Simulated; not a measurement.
# Calculated records

ThAs (Fm-3m): phonons and vibrational spectra. The structure is cubic, space group Fm-3m (No. 225). The conventional cell has a = 5.972 Å, b = 5.972 Å, c = 5.972 Å, α = 90.00°, β = 90.00°, γ = 90.00°. Nearest to Th lie 6 As at 2.99 Å. Nearest to As lie 6 Th at 2.99 Å. Farther neighbours are not listed. The calculation used DFT PBEsol, scalar-relativistic, plane waves, PAW, with cutoff 420 eV, 12×12×12 k-mesh, 4×4×4 q-mesh, Methfessel-Paxton occupations, smearing width 0.2 eV in one of its runs. The space group (within 0.01 Å) is Fm-3m, the volume per atom is 26.6 Å³ and the electronic character is no gap on this mesh. The highest optical mode at the zone centre (no LO-TO term) is 193 cm⁻¹, the lowest optical zone-centre mode is 193 cm⁻¹ and the lowest mode on the q mesh (acoustic modes at Γ apart) is 42.9 cm⁻¹. The highest frequency on the path or at a solved wavevector is 193 cm⁻¹, the zero-point energy per atom is 23.9 meV and the heat capacity at 300 K is 24.1 J/(mol atoms K). The vibrational entropy at 300 K is 39.9 J/(mol atoms K) and the Debye temperature (second moment) is 258 K. The imaginary modes on the 4×4×4 q mesh are none. It took 4 runs, 76 s in all on 8 threads of AMD EPYC 9R45, shared host (the runs of this entry). The structure is a minimum as far as tested: no mode is imaginary at the 8 irreducible wavevectors of the 4×4×4 mesh, and the softest away from the acoustic zeros lies at 43 cm⁻¹. The optical modes at Γ form one degenerate level at 193 cm⁻¹. The program's warnings: eigensolver not converged. The volume was held at that of the database entry and not relaxed, so the modes belong to a cell under -1.49 GPa at this level. With no gap, or one that is small against the smearing, the frequencies hang on the k mesh and the smearing, most of all near Kohn anomalies. The phonon runs are without spin polarisation, although the cell has an odd electron count. Spin-orbit coupling is left out, which can matter for the heavy elements here. A phonon run warned that its eigensolver left some bands unconverged in a pass. These are harmonic frequencies at zero temperature: anharmonic shifts, linewidths and thermal expansion are left out.

```xyz
2
Lattice="0.0000 2.9860 2.9860 2.9860 0.0000 2.9860 2.9860 2.9860 0.0000" Properties=species:S:1:pos:R:3 pbc="T T T"
Th    0.0000    0.0000    0.0000
As    2.9860    2.9860    2.9860
```

[Logs are printed without paths, hosts, clocks, repeated set-up lines and the standing remarks that a program may print on its own settings, such as how far it seeks lower states.]

[Hosts, paths, dates, database ids (printed as entryN), source tags and the programs' standing remarks are cut or masked in the printed files.]
